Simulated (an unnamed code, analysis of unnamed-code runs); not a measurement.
# KPF6 (R-3): V_F, q = +1, part 2 of 2

Aim: the structure, spin and electronic states of V_F in KPF6 (R-3) with charge +1. The model is a cell of 64 host atoms with 1 F taken out.

unnamed code; plane-wave PAW DFT, PBEsol; relaxation and single points of a defect supercell at fixed charge in a uniform background.

So far: Set-up; Geometry, PBEsol.

## Step 2: Geometry, PBEsol (continued)

Level of this step: plane-wave PAW DFT, PBEsol; relaxation of all atoms of a defect supercell at fixed charge in a uniform background; PAW set soft_1 (unnamed code).

Step by step (22 of 24):

| step | energy less that of the first step (eV) | largest force component (eV/Å) |
| --- | --- | --- |
| 1 | 0.0000 | 5.3854 |
| 2 | -1.7493 | 3.7529 |
| 3 | -3.0383 | 0.7433 |
| 4 | -3.0846 | 0.3557 |
| 5 | -3.1166 | 0.1218 |
| 6 | -3.1262 | 0.0616 |
| 8 | -3.1283 | 0.0485 |
| 9 | -3.1289 | 0.0260 |
| 10 | -3.1359 | 0.2845 |
| 11 | -3.1541 | 0.4849 |
| 12 | -3.2428 | 0.1061 |
| 13 | -3.2513 | 0.0887 |
| 14 | -3.2542 | 0.0669 |
| 15 | -3.2560 | 0.0440 |
| 16 | -3.2567 | 0.0248 |
| 17 | -3.2570 | 0.0194 |
| 19 | -3.2574 | 0.0136 |
| 20 | -3.2574 | 0.0125 |
| 21 | -3.2575 | 0.0222 |
| 22 | -3.2575 | 0.0158 |
| 23 | -3.2576 | 0.0104 |
| 24 | -3.2576 | 0.0011 |

The atoms that moved most (Å, from the sites as typed, ahead of the random displacement, the mean shift of all atoms taken out):

| atom | dx | dy | dz | length |
| --- | --- | --- | --- | --- |
| F51 | 0.843 | -0.838 | 0.056 | 1.190 |
| F37 | -0.326 | -0.188 | -0.262 | 0.458 |
| F23 | -0.183 | 0.111 | 0.301 | 0.369 |
| F14 | 0.011 | -0.187 | 0.261 | 0.321 |
| K1 | 0.000 | 0.033 | -0.241 | 0.243 |
| P57 | -0.169 | -0.103 | -0.095 | 0.219 |
| K17 | -0.175 | 0.119 | -0.027 | 0.214 |
| K48 | -0.005 | 0.203 | 0.029 | 0.205 |

The largest force component ends at 0.0011 eV/Å, within the tolerance of 0.01 eV/Å. The energy fell by 3.26 eV, counted from the randomly displaced start.

The atoms nearest to the centre after the run:

| atom | distance (Å) |
| --- | --- |
| F51 | 1.161 |
| P57 | 1.775 |
| F14 | 2.161 |
| F32 | 2.277 |
| F37 | 2.466 |
| F44 | 2.835 |
| F45 | 2.928 |
| K56 | 3.058 |
| K41 | 3.082 |

## Step 3: Single point

This run also reports how far each state near the gap is spread.

Input file qp1.point/input.yaml:

```yaml
crystal:
  checkpoint: "../qp1.relax_smeared.run"
  host: checkpoint
total_charge: 1
basis:
  ecutwfc: 420
  xc_grid: 2
hamiltonian:
  xc: pbesol
  pseudopotentials: { kind: paw, paw: { folder: soft_1 }, xc_functional: pbe }
kpoints:
  mp_grid: { grid: [1, 1, 1] }
scf:
  occupations: { method: fermi_dirac, width: 0.01 }
  max_iter: 100
output:
  forces: true
  eigenvalues: true
  charged_corrections:
    epsilon: [1.89, 1.89, 1.92]
    static_epsilon: [7.5, 7.5, 5.15]
    defect_position: [0.624432, 0.462419, 0.613665]
  eigenstates: { localisation: true }
  populations: true
  band_densities: [{ bands: [v1, v1] }, { bands: [c1, c1] }]
  write_density: true
  write_potential: true
  volumetric_format: npy
checkpoint:
  read: "../qp1.relax_smeared.run"
  write: "../qp1.point.run"
  compress: false
  write_wavefunctions: false
  write_every: 100000
```

On the command line:

```
dft run input.yaml --threads 4 --pin off --max-ram 11304MiB --backend cpu --events-out ev --progress --plain --runs-dir out
```

Numbers of over 12 decimals in the logs are rounded to 6 here.

The log of the run:

```text
[...]
crystal.checkpoint: the structure is that of <dir>, a `relax` run, at its step 24: its result, under pbesol at a charge of 1 e; 63 atoms read, 0 with a starting moment; crystal.structure_sha256 for this input is
[...]
Crystal: 63 atoms, lattice volume = 870.512 Å³
Basis set: ecut = 420 eV, 16965 PW (Γ), exchange–correlation on 144×144×144 points (8 copies of the dense FFT grid, shifted against one another)
Bands: 283, of which v1, the nominal top of the filled ones, is band 220 counted from 1 (219 counted from 0)
Symmetry: 1 space group operations
[...]
k-points: 1
[...]
SCF iter   1: F=—  HF=-55719.828188 eV  |F-HF|=—  |Δ(HF+E_count)|=         —  Δρ=1.58e-6  dr2=1.59e-8  ethr=1.15e-11  ⟨swp⟩=4.0  Hψ=691  notcnv=0
[...]
SCF iter   2: F=-55719.828188 eV  HF=-55719.828188 eV  |F-HF|=4.06e-9  |Δ(HF+E_count)|=   5.77e-9  Δρ=8.93e-7  dr2=7.00e-9  ethr=3.62e-12  ⟨swp⟩=8.0  Hψ=1499  notcnv=0
SCF 1 converged in 2 iterations: F = -55719.828188 eV  dr2 = 7.00e-9
[...]
SCF converged after 2 iterations
Free energy (F): -55719.828188 eV
[...]
Internal energy: -55719.828188 eV  (E = F + TS)
E sigma→0 (E₀):  -55719.828188 eV
Fermi energy:    3.768288 eV
[...]
--- Forces (eV/Å), atoms counted from 1 ---
  atom   1  K     -0.00005962     0.00010014    -0.00042840
  atom   2  P      0.00034909     0.00028434     0.00018067
  [... 11 atoms left out ...]
  atom  14  F      0.00023663     0.00012023     0.00022231
  [... 17 atoms left out ...]
  atom  32  F      0.00044493    -0.00039019     0.00004397
  [... 4 atoms left out ...]
  atom  37  F      0.00058497    -0.00043125    -0.00036616
  [... 3 atoms left out ...]
  atom  41  K     -0.00015331     0.00003690     0.00010792
  [... 2 atoms left out ...]
  atom  44  F      0.00023601    -0.00017366    -0.00008342
  atom  45  F     -0.00014151    -0.00008620    -0.00002123
  [... 5 atoms left out ...]
  atom  51  F      0.00031877    -0.00031442     0.00019630
  [... 4 atoms left out ...]
  atom  56  K      0.00014998    -0.00012820    -0.00045292
  atom  57  P     -0.00103522     0.00045874     0.00053407
  [... 4 atoms left out ...]
  atom  62  F      0.00017683     0.00013006     0.00002636
  [... 1 atom left out ...]
  max |Σ_I F_I| component: 3.53e-5 eV/Å
[...]
F Makov-Payne    = n/a  (the rows are of the electrons' constant alone; dft place-levels tells what screens the charge)
[...]
--- Band table (eV) ---
[...]
--- Löwdin populations: 63 sites ---
  site symbol       q [e]
     0      K      8.1505
     1      P      2.6352
  [... 11 atoms left out ...]
    13      F      7.3564
  [... 17 atoms left out ...]
    31      F      7.4093
  [... 4 atoms left out ...]
    36      F      7.4146
  [... 3 atoms left out ...]
    40      K      8.1504
  [... 2 atoms left out ...]
    43      F      7.4601
    44      F      7.4557
  [... 5 atoms left out ...]
    50      F      7.3610
  [... 4 atoms left out ...]
    55      K      8.1513
    56      P      2.5655
  [... 4 atoms left out ...]
    61      F      7.4567
  [... 1 atom left out ...]
  spilling = 0.008506 (of n_electrons = 440.000000)
--- Band densities, each state counted as filled ---
  window                                       electrons  max residual (eV)  cut levels
  bands: [v1, v1]                               2.000000             1.8e-9           0
  bands: [c1, c1]                               2.000000             3.1e-5           0
```

It took 5 s on 4 threads of Arm Neoverse V2, shared host; peak memory 1 GiB.

From eigenstates.tsv, first k-point; energies on the run's zero. The participation number counts the atoms that a state is spread over, of 63; bands count from 0.

| spin | band | energy (eV) | occupation | participation | largest share on | share |
| --- | --- | --- | --- | --- | --- | --- |
| both | 214 | 0.299 | 2.00 | 24.3 | F16 | 0.07 |
| both | 215 | 0.306 | 2.00 | 22.1 | F39 | 0.07 |
| both | 216 | 0.334 | 2.00 | 30.1 | F31 | 0.06 |
| both | 217 | 0.415 | 2.00 | 24.4 | F8 | 0.08 |
| both | 218 | 0.426 | 2.00 | 23.5 | F39 | 0.06 |
| both | 219 | 0.527 | 2.00 | 37.3 | F61 | 0.04 |
| both | 220 | 7.010 | 0.00 | 11.8 | P57 | 0.19 |
| both | 221 | 8.242 | 0.00 | 36.8 | P57 | 0.10 |
| both | 222 | 9.144 | 0.00 | 6.1 | P57 | 0.31 |
| both | 223 | 9.322 | 0.00 | 8.2 | P57 | 0.25 |
| both | 224 | 9.404 | 0.00 | 27.6 | P42 | 0.10 |

Under PBEsol at the zone centre alone, the highest filled state is spread over 37 of 63 atoms, and the lowest empty one, 6.48 eV above it, is spread over 12 of 63 atoms.

Löwdin populations of the atoms near the centre, and their excess over far atoms of the same element, which can also hold differences between inequivalent host sites (the log counts sites from 0):

| atom | distance from the centre (Å) | electrons | excess |
| --- | --- | --- | --- |
| F51 | 1.16 | 7.361 | -0.094 |
| P57 | 1.77 | 2.566 | -0.069 |
| F14 | 2.16 | 7.356 | -0.099 |
| F32 | 2.28 | 7.409 | -0.046 |
| F37 | 2.47 | 7.415 | -0.040 |
| F44 | 2.83 | 7.460 | 0.005 |
| F45 | 2.93 | 7.456 | 0.001 |
| K56 | 3.06 | 8.151 | -0.003 |

Smooth density of the highest filled band in the ac plane at fractional y = 0.462, through the centre, with atoms of F and P within 0.45 Å of it.

Ten steps, logarithmic in the rise over the least value, from '0' (0.00 Å⁻³) to '9' (0.13 Å⁻³), each cell a mean:
```
000000000000000000000000000
010000001110000000000122000
343100001200013410000122100
454100000001024420000101211
232000000010012210000001100
000000000000000000000000000
001110000000000000000000000
014530000000000000000000000
037852100000000000000000000
036884100000000000000012200
002663100000000000000023310
001221000000000000000012200
000000000000000000000000000
010000000000000000000011000
343100000000000000000111000
343100000000000000000000101
221000000000000000000001100
000000000000000000000000000
001210000000000111000000000
025640000000001354100000000
148964100000002597420000000
036996200110001469741012100
002774100232000036520013310
001221000121000012100012200
```
Columns run along a (9.7 Å), rows up along c (9.7 Å). Atoms in or near the plane, at fractional coordinates: F at (0.13, 0.11), F at (0.13, 0.61), P at (0.00, 0.00), P at (0.00, 0.50), F at (0.63, 0.11), P at (0.50, 0.00), P at (0.48, 0.50).

Smooth density of the lowest empty band in the ac plane at fractional y = 0.462, through the centre, with atoms of F and P within 0.45 Å of it.

Values in Å⁻³, 13 rows by 16 columns, each cell a mean:
```
0.00 0.00 0.00 0.00 0.00 0.00 0.00 0.00 0.00 0.00 0.00 0.00 0.00 0.00 0.00 0.00
0.00 0.00 0.00 0.00 0.00 0.00 0.00 0.00 0.00 0.00 0.00 0.00 0.00 0.00 0.00 0.00
0.00 0.00 0.00 0.00 0.00 0.00 0.00 0.00 0.00 0.00 0.00 0.00 0.00 0.00 0.00 0.00
0.00 0.00 0.00 0.00 0.00 0.00 0.00 0.00 0.01 0.01 0.01 0.00 0.00 0.00 0.00 0.00
0.00 0.00 0.00 0.00 0.00 0.00 0.00 0.00 0.03 0.02 0.01 0.01 0.00 0.00 0.00 0.00
0.00 0.00 0.01 0.00 0.00 0.00 0.01 0.05 0.14 0.03 0.00 0.01 0.00 0.00 0.00 0.00
0.00 0.00 0.00 0.00 0.01 0.03 0.08 0.09 0.11 0.01 0.00 0.00 0.00 0.00 0.00 0.00
0.00 0.00 0.00 0.00 0.01 0.02 0.04 0.04 0.02 0.00 0.00 0.00 0.00 0.00 0.00 0.00
0.00 0.00 0.00 0.00 0.01 0.00 0.00 0.00 0.00 0.00 0.00 0.00 0.00 0.00 0.00 0.00
0.00 0.00 0.00 0.00 0.00 0.00 0.00 0.00 0.00 0.00 0.00 0.00 0.00 0.00 0.00 0.00
0.00 0.00 0.00 0.00 0.00 0.00 0.00 0.00 0.00 0.00 0.00 0.00 0.00 0.00 0.00 0.00
0.00 0.00 0.00 0.00 0.00 0.00 0.00 0.00 0.00 0.01 0.00 0.00 0.00 0.00 0.00 0.00
0.00 0.00 0.00 0.00 0.00 0.00 0.00 0.00 0.00 0.00 0.00 0.00 0.00 0.00 0.00 0.00
```
Columns run along a (9.7 Å), rows up along c (9.7 Å). Atoms in or near the plane, at fractional coordinates: F at (0.13, 0.11), F at (0.13, 0.61), P at (0.00, 0.00), P at (0.00, 0.50), F at (0.63, 0.11), P at (0.50, 0.00), P at (0.48, 0.50).

Valence density in the ac plane at fractional y = 0.462, through the centre, with atoms of F and P within 0.45 Å of it. It is the smooth field of the valence electrons, not physical close to the nuclei.

Values in units of 1e0 e/Å³, 13 rows by 16 columns, each cell a mean:
```
0.8 0.6 0.1 0.0 0.0 0.2 0.5 0.6 0.8 0.6 0.1 0.0 0.0 0.2 0.5 0.6
1.0 0.8 0.1 0.0 0.1 0.6 0.7 0.4 1.1 1.0 0.2 0.0 0.1 0.8 0.8 0.4
0.2 0.1 0.0 0.0 0.1 0.2 0.2 0.1 0.2 0.2 0.0 0.0 0.1 0.3 0.2 0.1
0.0 0.1 0.2 0.1 0.0 0.0 0.0 0.0 0.0 0.0 0.0 0.0 0.0 0.0 0.0 0.0
0.2 3.0 5.7 0.7 0.0 0.1 0.3 0.3 0.1 0.0 0.0 0.0 0.0 0.0 0.1 0.1
0.7 3.4 4.7 0.5 0.0 0.2 1.1 0.9 0.4 0.4 0.5 0.1 0.0 0.2 0.7 0.6
0.5 0.6 0.2 0.0 0.0 0.1 0.5 0.6 0.6 0.6 0.6 0.1 0.0 0.2 0.6 0.6
1.1 0.7 0.1 0.0 0.0 0.1 0.4 0.8 0.9 0.3 0.1 0.0 0.1 0.4 0.6 0.5
0.6 0.4 0.1 0.0 0.0 0.1 0.2 0.4 0.4 0.1 0.0 0.0 0.1 0.5 0.4 0.2
0.1 0.1 0.0 0.0 0.0 0.0 0.0 0.0 0.0 0.0 0.0 0.0 0.0 0.1 0.0 0.0
0.1 0.8 1.7 0.3 0.0 0.0 0.0 0.0 0.1 0.9 1.8 0.4 0.0 0.0 0.0 0.0
0.5 4.5 8.1 0.9 0.0 0.1 0.3 0.3 0.5 4.6 8.0 0.9 0.0 0.1 0.3 0.3
0.6 1.2 1.0 0.2 0.0 0.2 0.7 0.7 0.6 1.2 1.0 0.1 0.0 0.2 0.7 0.7
```
Columns run along a (9.7 Å), rows up along c (9.7 Å). Atoms in or near the plane, at fractional coordinates: F at (0.13, 0.11), F at (0.13, 0.61), P at (0.00, 0.00), P at (0.00, 0.50), F at (0.63, 0.11), P at (0.50, 0.00), P at (0.48, 0.50).

From the caveats of place-levels on the PBEsol run of this state at the zone centre alone, each cut to its opening words:

- charge +1: it parts from the run at its places by a charge that spreads by about 2.2 Å along one vector (1.6 Å or more is wide), by its potential at epsilon [1.89, 1.89, [...]
- charge +1: its only k-point is the zone centre, where a defect's energies can be off by tenths of an eV or more
- charge +1: its alignment with the host at atomic sites is doubtful: the mean over the far sites moves by +0.1969 eV from their farther parts to their nearer, more than [...]
- charge +1: its displacements don't fall off away from the defect: farther atoms stand 0.043 Å off the host's places

## Step 4: Outcome

```
charge                                                                 : +1
total moment                                                           : none, the run has no spin polarisation
energy gained in the first finished relaxation of this state as set up : 3.26 eV, from the randomly displaced start
largest displacement from the ideal sites                              : 1.19 Å
atoms nearest to the centre                                            : F 1.16, P 1.77, F 2.16, F 2.28, F 2.47, F 2.83 Å
highest filled state at the first k-point                              : spread over 37 of 63 atoms
lowest empty state at the first k-point                                : 6.48 eV above it, spread over 12 of 63 atoms
```

What this shows: At charge +1 the cell relaxes by 3.26 eV from its start (a figure that depends in part on that start) in its first finished relaxation; after the last one (PBEsol) atoms stand up to 1.19 Å from the ideal sites; at the first k-point the highest filled state is spread over 37 of 63 atoms and the lowest empty one lies 6.48 eV above it. place-levels (PBEsol) holds charge +1 at 0 μB, and puts (+1/0) at 4.24 eV above the valence top, with a gap of 7.25 eV. The energy fell by 3.258 eV from the randomly displaced start; against the sites as typed, F51 ends farthest off, by 1.19 Å, once the mean shift is taken out. Against a neutral run at the same places, place-levels reads the difference in charge as wide (2.17 Å where it is widest against the cell, wide from 1.63 Å); the carrier so read can be that of either run. Keep in mind: sampling at the zone centre alone can move energies of charged and open-shell states by tenths of an eV or more in cells of this size; PBEsol makes the gap too small and tends to spread out bound carriers.

[Logs are printed without paths, hosts, clocks, repeated set-up lines and the standing remarks that a program may print on its own settings, such as how far it seeks lower states.]

[Hosts, paths, dates, database ids (printed as entryN), source tags and the programs' standing remarks are cut or masked in the printed files.]

[A defect's name tells the site on which it was built; relaxed atoms can leave that site.]

[For some hosts the program warned that the k-mesh of the response run may be too coarse for force constants and the static dielectric constant; such warnings are not shown here.]
